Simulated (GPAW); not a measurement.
# S K-edge XANES of SiS2 (I-42d), part 3 of 3

How does the S K edge of SiS2 (I-42d) move when the bonds are compressed or stretched?

GPAW 26.7.0; X-ray absorption from dipole matrix elements to empty bands, plane-wave PAW LDA.

So far. Step 4 (Spectrum with FCH, S atom 1): The hole costs E(hole) − E(ground) = 2469.19 eV, and the lowest empty level of the hole cell on the spectrum's mesh lies at 5.82 eV, which puts the zero at 2475.01 eV. One term is added: -16.82 eV, since the hole is spin-paired here and a spin-polarised one costs that much less in the free atom (computed apart). The photon energy is then 2458.18 eV.

## (8) Spectrum with FCH, S atom 1

Shorter bonds are expected to push antibonding states and scattering resonances up, and longer ones down; the cell is scaled to test that.

Changed against the first core-hole run: volume scale from 1 to 0.97.

xas.py reads:

```python
import numpy as np
from ase import Atoms
from ase.parallel import parprint, paropen
from gpaw import GPAW, PW, FermiDirac, Mixer, MixerDif, setup_paths
from gpaw.test import gen
setup_paths.insert(0, '.')
gen('S', name='fch1s', xcname='LDA', corehole=(1, 0, 1), write_xml=True)
from gpaw.mpi import world
world.barrier()

atoms = Atoms('S4Si2',
    cell=[[0, -5.36524878, 0],
     [-5.36524878, 0, 0],
     [2.68262439, -2.68262439, -4.31496669]],
    scaled_positions=[[0.6478, 0.375, 0.25],
     [0.375, 0.1022, 0.75],
     [0.1022, 0.875, 0.25],
     [0.875, 0.6478, 0.75],
     [0.75, 0.75, 0.5],
     [0, 0, 0]],
    pbc=True)
atoms.calc = calc = GPAW(legacy_gpaw=True, mode=PW(430), xc='LDA', setups={0: 'fch1s'},
    kpts={'size': (4, 4, 4), 'gamma': True}, occupations=FermiDirac(0.02),
    charge=0, mixer=Mixer(0.1, 5, 50), maxiter=150,
    convergence={'density': 0.0001}, txt='scf.txt')
energy = atoms.get_potential_energy() + calc.get_reference_energy()
ef = calc.get_fermi_level()
out = dict(energy=energy, fermi=ef, forces=atoms.get_forces().tolist())
parprint(f'all-electron energy {energy:.4f} eV, Fermi level {ef:.4f} eV')
ev = np.array([[calc.get_eigenvalues(k, s) for k in range(len(calc.get_ibz_k_points()))] for s in range(calc.get_number_of_spins())])
out['homo'], out['lumo'], out['counts'] = ev[ev < ef].max(), ev[ev > ef].min(), sorted(set((ev < ef).sum((0, 2)).tolist()))
out['filled'] = (ev[:, 0] < ef).sum(1).tolist()

from ase.units import Ha
from gpaw.xas import dipole_matrix_elements
nb = int(calc.get_number_of_electrons() / 2) + 77
top, nb = nb, nb + 8 + nb // 12
nscf = calc.fixed_density(kpts={'size': (5, 5, 5), 'gamma': True}, nbands=nb,
    convergence={'bands': top, 'eigenstates': 1e-5}, maxiter=60, txt='nscf.txt')
cell = atoms.cell.array
ops = [cell.T @ U.T @ np.linalg.inv(cell.T) for U in nscf.wfs.kd.symmetry.op_scc]
filled = [16]  # bands filled in the ground state, by spin
E = np.arange(-6, 34, 0.1)
fwhm = np.interp(E, [4, 25], [0.9, 3.5])
Y, X, zero, highest = 0, 0, 1e9, 1e9
for spin in range(nscf.get_number_of_spins()):
    wfs = nscf.wfs
    A = dipole_matrix_elements(wfs.setups[0])
    eps = np.zeros((wfs.kd.nibzkpts, nb))
    d = np.zeros((3, A.shape[1], wfs.kd.nibzkpts, nb), complex)
    for kpt in wfs.kpt_u:
        if kpt.s == spin and 0 in kpt.P_ani:
            eps[kpt.k] = kpt.eps_n * Ha
            d[:, :, kpt.k] = (kpt.weight * wfs.nspins / 2) ** 0.5 * np.inner(A, kpt.P_ani[0])
    world.sum(eps)
    world.sum(d)
    T = np.einsum('amkn,bmkn->abkn', d, d.conj()).real
    T = sum(np.einsum('ai,ijkn,bj->abkn', R, T, R) for R in ops) / len(ops)
    empty = np.ones_like(eps, bool) & (np.arange(nb) >= filled[spin])
    zero, highest = min(zero, eps[empty].min()), min(highest, eps[:, top - 1].min())
    lines = [(eps, T, empty)] if spin == 0 else lines + [(eps, T, empty)]
for eps, T, empty in lines:
    f = np.einsum('aakn->akn', T).reshape(3, -1)
    x = eps.ravel() - zero
    w = np.interp(x, E, fwhm) / 2.35482
    g = np.exp(-0.5 * ((E[:, None] - x) / w) ** 2) / (w * (2 * np.pi) ** 0.5)
    Y = Y + (f * empty.ravel()) @ g.T
    X = X + (f * ~empty.ravel()) @ g.T
out.update(E=E.round(2).tolist(), xas=Y.tolist(), xes=X.tolist(), zero=zero, valid=highest - zero, nk=len(eps), nb=nb)
for i in range(0, len(E), 10):
    parprint(f'{E[i]:7.2f}', *(f'{v:10.3e}' for v in Y[:, i]))
import json
with paropen('out.json', 'w') as f:
    json.dump(out, f)
```

On the command line:

```console
$ OMP_NUM_THREADS=1 mpirun -n 2 gpaw python xas.py
```

Numbers of over 12 decimals in the logs are rounded to 6 here.

Log:

```text
Input parameters:
  convergence: {density: 0.0001}
  kpts: {gamma: True,
         size: (4, 4, 4)}
  maxiter: 150
  mixer: {backend: pulay,
          beta: 0.1,
          method: separate,
          nmaxold: 5,
          weight: 50}
  mode: {ecut: 430.0,
         name: pw}
  occupations: {fixmagmom: False,
                name: fermi-dirac,
                width: 0.02}
  setups: {0: fch1s}

Initialize ...

[...]
*p    :     0.277888
*d    :     0.000000
--------------------------------

Diagonalizing with gridspacing h=0.050

state   all-electron     PAW
-------------------------------
3s:      -1.141348    -1.142157
3p:      -0.722112    -0.722797
*d:                   -0.153507
*f:                   -0.016109
-------------------------------
all-electron energy -56581.1835 eV, Fermi level 4.6998 eV
[...]
32.00  1.909e-06  2.182e-06  2.153e-06
  33.00  1.975e-06  2.194e-06  2.303e-06
[key lines of the parts left out:]
Converged after 15 iterations.
Dipole moment: (0.113938, -0.247000, 0.131554) |e|*Ang
Free energy:    -50.451197
Fermi level: 4.69977
```

Elapsed: 3.4 min, on 2 MPI ranks of Arm Neoverse V1, shared host; peak memory 0.43 GiB; 6.7 min of CPU time.

| E (eV) | first run | this run |
| --- | --- | --- |
| -2.0 | 0.00 | 0.00 |
| -1.0 | 0.00 | 0.00 |
| 0.0 | 0.99 | 0.61 |
| 1.0 | 2.25 | 2.39 |
| 2.0 | 1.01 | 1.07 |
| 3.0 | 1.11 | 1.12 |
| 4.0 | 0.82 | 0.81 |
| 5.0 | 0.95 | 0.97 |
| 6.0 | 1.03 | 1.02 |
| 7.0 | 1.13 | 1.13 |
| 8.0 | 0.96 | 1.00 |
| 9.0 | 0.76 | 0.78 |
| 10.0 | 0.76 | 0.76 |
| 11.0 | 0.78 | 0.78 |
| 12.0 | 0.86 | 0.85 |
| 13.0 | 0.88 | 0.91 |
| 14.0 | 0.86 | 0.88 |
| 15.0 | 0.88 | 0.88 |
| 16.0 | 0.92 | 0.91 |
| 17.0 | 0.93 | 0.93 |
| 18.0 | 0.92 | 0.92 |
| 19.0 | 0.91 | 0.90 |
| 20.0 | 0.88 | 0.88 |
| 21.0 | 0.84 | 0.85 |
| 22.0 | 0.80 | 0.81 |
| 23.0 | 0.77 | 0.78 |
| 24.0 | 0.74 | 0.75 |
| 25.0 | 0.73 | 0.73 |
| 26.0 | 0.72 | 0.72 |
| 27.0 | 0.71 | 0.72 |
| 28.0 | 0.71 | 0.71 |
| 29.0 | 0.71 | 0.70 |

The scaled spectrum changes by 10 % r.m.s. The highest intensity below 16 eV goes from 0.7 eV (2.70) to 0.8 eV (2.51).

The photon energy of the zero moves by -0.02 eV.

## (9) Cell without a hole, the energy reference

The cell changes for the next run, so it gets a reference energy of its own.

The cell differs from the one that the last finished run ended in (a 5.365 → 5.578 Å, b 5.365 → 5.578 Å, c 5.746 → 5.973 Å).

scf.py reads:

```python
import numpy as np
from ase import Atoms
from ase.parallel import parprint, paropen
from gpaw import GPAW, PW, FermiDirac, Mixer, MixerDif, setup_paths
from gpaw.test import gen
setup_paths.insert(0, '.')
gen('S', name='nch1s', xcname='LDA', corehole=(1, 0, 0), write_xml=True)
from gpaw.mpi import world
world.barrier()

atoms = Atoms('S4Si2',
    cell=[[0, -5.57795217, 0],
     [-5.57795217, 0, 0],
     [2.78897608, -2.78897608, -4.48603201]],
    scaled_positions=[[0.6478, 0.375, 0.25],
     [0.375, 0.1022, 0.75],
     [0.1022, 0.875, 0.25],
     [0.875, 0.6478, 0.75],
     [0.75, 0.75, 0.5],
     [0, 0, 0]],
    pbc=True)
atoms.calc = calc = GPAW(legacy_gpaw=True, mode=PW(430), xc='LDA', setups={0: 'nch1s'},
    kpts={'size': (4, 4, 4), 'gamma': True}, occupations=FermiDirac(0.02),
    charge=0, mixer=Mixer(0.1, 5, 50), maxiter=150,
    convergence={'density': 0.0001}, txt='scf.txt')
energy = atoms.get_potential_energy() + calc.get_reference_energy()
ef = calc.get_fermi_level()
out = dict(energy=energy, fermi=ef, forces=atoms.get_forces().tolist())
parprint(f'all-electron energy {energy:.4f} eV, Fermi level {ef:.4f} eV')
ev = np.array([[calc.get_eigenvalues(k, s) for k in range(len(calc.get_ibz_k_points()))] for s in range(calc.get_number_of_spins())])
out['homo'], out['lumo'], out['counts'] = ev[ev < ef].max(), ev[ev > ef].min(), sorted(set((ev < ef).sum((0, 2)).tolist()))
out['filled'] = (ev[:, 0] < ef).sum(1).tolist()
import json
with paropen('out.json', 'w') as f:
    json.dump(out, f)
```

On the command line:

```console
$ OMP_NUM_THREADS=1 mpirun -n 2 gpaw python scf.py
```

Log:

```text
Input parameters:
  convergence: {density: 0.0001}
  kpts: {gamma: True,
         size: (4, 4, 4)}
  maxiter: 150
  mixer: {backend: pulay,
          beta: 0.1,
          method: separate,
          nmaxold: 5,
          weight: 50}
  mode: {ecut: 430.0,
         name: pw}
  occupations: {fixmagmom: False,
                name: fermi-dirac,
                width: 0.02}
  setups: {0: nch1s}

Initialize ...

[...]
--------------------------------
3s(2) :    -0.634959     1.191395
*s    :     0.365041
3p(4) :    -0.261139     0.997058
*p    :     0.738861
*d    :     0.000000
--------------------------------

Diagonalizing with gridspacing h=0.050

state   all-electron     PAW
-------------------------------
3s:      -0.634959    -0.635587
3p:      -0.261139    -0.261554
*d:                    0.043150
*f:                    0.074695
-------------------------------
all-electron energy -59049.8366 eV, Fermi level 3.5563 eV
[key lines of the parts left out:]
Converged after 13 iterations.
Dipole moment: (0.140279, 0.140279, 0.000000) |e|*Ang
Free energy:    -34.074462
Fermi level: 3.55628
```

The job ended after 27 s (2 MPI ranks; peak memory 0.22 GiB).

Reference energy: -59049.837 eV with the cores included.

## (10) Spectrum with FCH, S atom 1

Shorter bonds are expected to push antibonding states and scattering resonances up, and longer ones down; the cell is scaled to test that.

Changed against the first core-hole run: volume scale from 1 to 1.09.

Changes to xas.py since step 8:

```diff
@@ -11,5 +11,5 @@
 atoms = Atoms('S4Si2',
-    cell=[[0, -5.36524878, 0],
-     [-5.36524878, 0, 0],
-     [2.68262439, -2.68262439, -4.31496669]],
+    cell=[[0, -5.57795217, 0],
+     [-5.57795217, 0, 0],
+     [2.78897608, -2.78897608, -4.48603201]],
     scaled_positions=[[0.6478, 0.375, 0.25],
@@ -35,3 +35,3 @@
 from gpaw.xas import dipole_matrix_elements
-nb = int(calc.get_number_of_electrons() / 2) + 77
+nb = int(calc.get_number_of_electrons() / 2) + 86
 top, nb = nb, nb + 8 + nb // 12
```

On the command line:

```console
$ OMP_NUM_THREADS=1 mpirun -n 2 gpaw python xas.py
```

Log:

```text
Input parameters:
  convergence: {density: 0.0001}
  kpts: {gamma: True,
         size: (4, 4, 4)}
  maxiter: 150
  mixer: {backend: pulay,
          beta: 0.1,
          method: separate,
          nmaxold: 5,
          weight: 50}
  mode: {ecut: 430.0,
         name: pw}
  occupations: {fixmagmom: False,
                name: fermi-dirac,
                width: 0.02}
  setups: {0: fch1s}

Initialize ...

[...]
*p    :     0.277888
*d    :     0.000000
--------------------------------

Diagonalizing with gridspacing h=0.050

state   all-electron     PAW
-------------------------------
3s:      -1.141348    -1.142157
3p:      -0.722112    -0.722797
*d:                   -0.153507
*f:                   -0.016109
-------------------------------
all-electron energy -56579.8449 eV, Fermi level 3.5068 eV
[...]
32.00  2.079e-06  2.247e-06  2.578e-06
  33.00  2.182e-06  2.309e-06  2.698e-06
[key lines of the parts left out:]
Converged after 17 iterations.
Dipole moment: (0.228831, -0.138065, 0.125105) |e|*Ang
Free energy:    -49.112656
Fermi level: 3.50679
```

Wall time 4.1 min (2 MPI ranks); peak memory 0.48 GiB; 8.1 min of CPU time.

| E (eV) | first run | this run |
| --- | --- | --- |
| -2.0 | 0.00 | 0.00 |
| -1.0 | 0.00 | 0.01 |
| 0.0 | 0.99 | 1.78 |
| 1.0 | 2.25 | 1.77 |
| 2.0 | 1.01 | 1.04 |
| 3.0 | 1.11 | 1.08 |
| 4.0 | 0.82 | 0.89 |
| 5.0 | 0.95 | 0.80 |
| 6.0 | 1.03 | 1.04 |
| 7.0 | 1.13 | 1.12 |
| 8.0 | 0.96 | 0.91 |
| 9.0 | 0.76 | 0.75 |
| 10.0 | 0.76 | 0.76 |
| 11.0 | 0.78 | 0.80 |
| 12.0 | 0.86 | 0.85 |
| 13.0 | 0.88 | 0.83 |
| 14.0 | 0.86 | 0.85 |
| 15.0 | 0.88 | 0.90 |
| 16.0 | 0.92 | 0.94 |
| 17.0 | 0.93 | 0.95 |
| 18.0 | 0.92 | 0.94 |
| 19.0 | 0.91 | 0.92 |
| 20.0 | 0.88 | 0.87 |
| 21.0 | 0.84 | 0.82 |
| 22.0 | 0.80 | 0.78 |
| 23.0 | 0.77 | 0.75 |
| 24.0 | 0.74 | 0.74 |
| 25.0 | 0.73 | 0.73 |
| 26.0 | 0.72 | 0.73 |
| 27.0 | 0.71 | 0.73 |
| 28.0 | 0.71 | 0.72 |
| 29.0 | 0.71 | 0.73 |
| 30.0 | 0.71 | 0.75 |

Against the first run the r.m.s. difference is 17 %. A shift of -0.2 eV leaves 7 %. The highest intensity below 16 eV goes from 0.7 eV (2.70) to 0.5 eV (3.12).

The photon energy of the zero moves by -0.20 eV.

## (11) The volumes side by side

| volume | nearest distance (Å) | shift of the zero (eV) | maximum 1 (eV above own zero) | maximum 2 (eV above own zero) | maximum 3 (eV above own zero) | maximum 4 (eV above own zero) |
| --- | --- | --- | --- | --- | --- | --- |
| 0.94 | 2.087 | -0.06 | 1.0 | 3.1 | 7.3 | 17.5 |
| 0.97 | 2.109 | -0.02 | 0.8 | 2.9 | 7.1 | 17.2 |
| 1 | 2.131 | +0.00 | 0.7 | 2.8 | 7.0 | 16.9 |
| 1.09 | 2.193 | -0.20 | 0.5 | 2.6 | 6.9 | 16.6 |

The curves, each shifted by its zero's change so that they share one photon-energy axis, counted from the zero at V × 1:

| E (eV) | V × 0.94 | V × 0.97 | V × 1 | V × 1.09 |
| --- | --- | --- | --- | --- |
| -2.0 | 0.00 | 0.00 | 0.00 | 0.00 |
| -1.0 | 0.00 | 0.00 | 0.00 | 0.04 |
| 0.0 | 0.45 | 0.66 | 0.99 | 2.62 |
| 1.0 | 2.28 | 2.37 | 2.25 | 1.24 |
| 2.0 | 1.19 | 1.06 | 1.01 | 1.11 |
| 3.0 | 1.12 | 1.12 | 1.11 | 0.96 |
| 4.0 | 0.83 | 0.81 | 0.82 | 0.90 |
| 5.0 | 0.99 | 0.98 | 0.95 | 0.85 |
| 6.0 | 1.02 | 1.02 | 1.03 | 1.08 |
| 7.0 | 1.13 | 1.13 | 1.13 | 1.11 |
| 8.0 | 1.04 | 1.00 | 0.96 | 0.86 |
| 9.0 | 0.81 | 0.78 | 0.76 | 0.75 |
| 10.0 | 0.76 | 0.76 | 0.76 | 0.77 |
| 11.0 | 0.78 | 0.78 | 0.78 | 0.82 |
| 12.0 | 0.84 | 0.85 | 0.86 | 0.85 |
| 13.0 | 0.92 | 0.91 | 0.88 | 0.83 |
| 14.0 | 0.90 | 0.87 | 0.86 | 0.86 |
| 15.0 | 0.89 | 0.88 | 0.88 | 0.91 |
| 16.0 | 0.91 | 0.91 | 0.92 | 0.94 |
| 17.0 | 0.93 | 0.93 | 0.93 | 0.94 |
| 18.0 | 0.93 | 0.92 | 0.92 | 0.94 |
| 19.0 | 0.91 | 0.90 | 0.91 | 0.91 |
| 20.0 | 0.89 | 0.88 | 0.88 | 0.86 |
| 21.0 | 0.86 | 0.85 | 0.84 | 0.81 |
| 22.0 | 0.83 | 0.81 | 0.80 | 0.77 |
| 23.0 | 0.79 | 0.78 | 0.77 | 0.75 |
| 24.0 | 0.76 | 0.75 | 0.74 | 0.74 |
| 25.0 | 0.74 | 0.73 | 0.73 | 0.73 |
| 26.0 | 0.73 | 0.72 | 0.72 | 0.73 |
| 27.0 | 0.72 | 0.72 | 0.71 | 0.73 |
| 28.0 | 0.71 | 0.71 | 0.71 | 0.72 |
| 29.0 | 0.71 | 0.70 | 0.71 | 0.73 |

## (12) Outcome

| Item | Value |
| --- | --- |
| absorber and edge | S K, atom 1 of the ground-state input (counted from 1) |
| surroundings | 2 Si at 2.13 Å (bent, 109°, site symmetry 2) |
| highest intensity below 16 eV | 0.7 eV above the zero, height 2.70 |
| photon energy of the zero, with the added terms | 2458.2 eV (raw 2475.0 eV; LDA puts this hole about 9 eV below PBE, itself good to a few eV) |

**Reading.** From V × 0.94 to V × 1.09 the nearest distance grows by 0.106 Å and the zero moves by -0.14 eV. Above their own zero, the maxima move from 1.0 to 0.5 eV, from 3.1 to 2.6 eV, from 7.3 to 6.9 eV and from 17.5 to 16.6 eV. The one highest in energy moves most, in the direction that the rule ΔE·R² ≈ constant for scattering resonances gives. The S K edge of atom 1, with 2 Si at 2.13 Å (bent, 109°, site symmetry 2), has its highest intensity of the first 16 eV at 0.7 eV above the zero, near 2459 eV in photon energy (LDA puts this hole about 9 eV below PBE, itself good to a few eV), 2.7 times the mean level of the first 20 eV (Gaussian full width 0.9 eV up to 4 eV, rising linearly to 3.5 eV at 25 eV). At the S K edge of atom 1 polarisation matters most near 0.6 eV, where the curves differ by 1.2 on this scale. The holes are only 5.4 Å apart, so the shape is probably not converged with cell size; no larger cell was run here. The mesh is coarse (0.29 Å⁻¹ between points), so small maxima may be mesh ripples. The structure is a published determination, not relaxed.

[Banner, clock and machine lines of the logs are left out without a mark of their own.]

[Logs are printed without paths, hosts, clocks, repeated set-up lines and the standing remarks that a program may print on its own settings, such as how far it seeks lower states.]

[Hosts, paths, dates, database ids (printed as entryN), source tags and the programs' standing remarks are cut or masked in the printed files.]

[Lists of maxima count a maximum above −3 eV only where it reaches 4 % of the highest in the window and stands out from its surroundings by 2 % of it (1.5 % where it reaches 55 %); shoulders and weaker maxima are passed over, and of the rest the first, up to two pre-edge ones and the few strongest are named.]
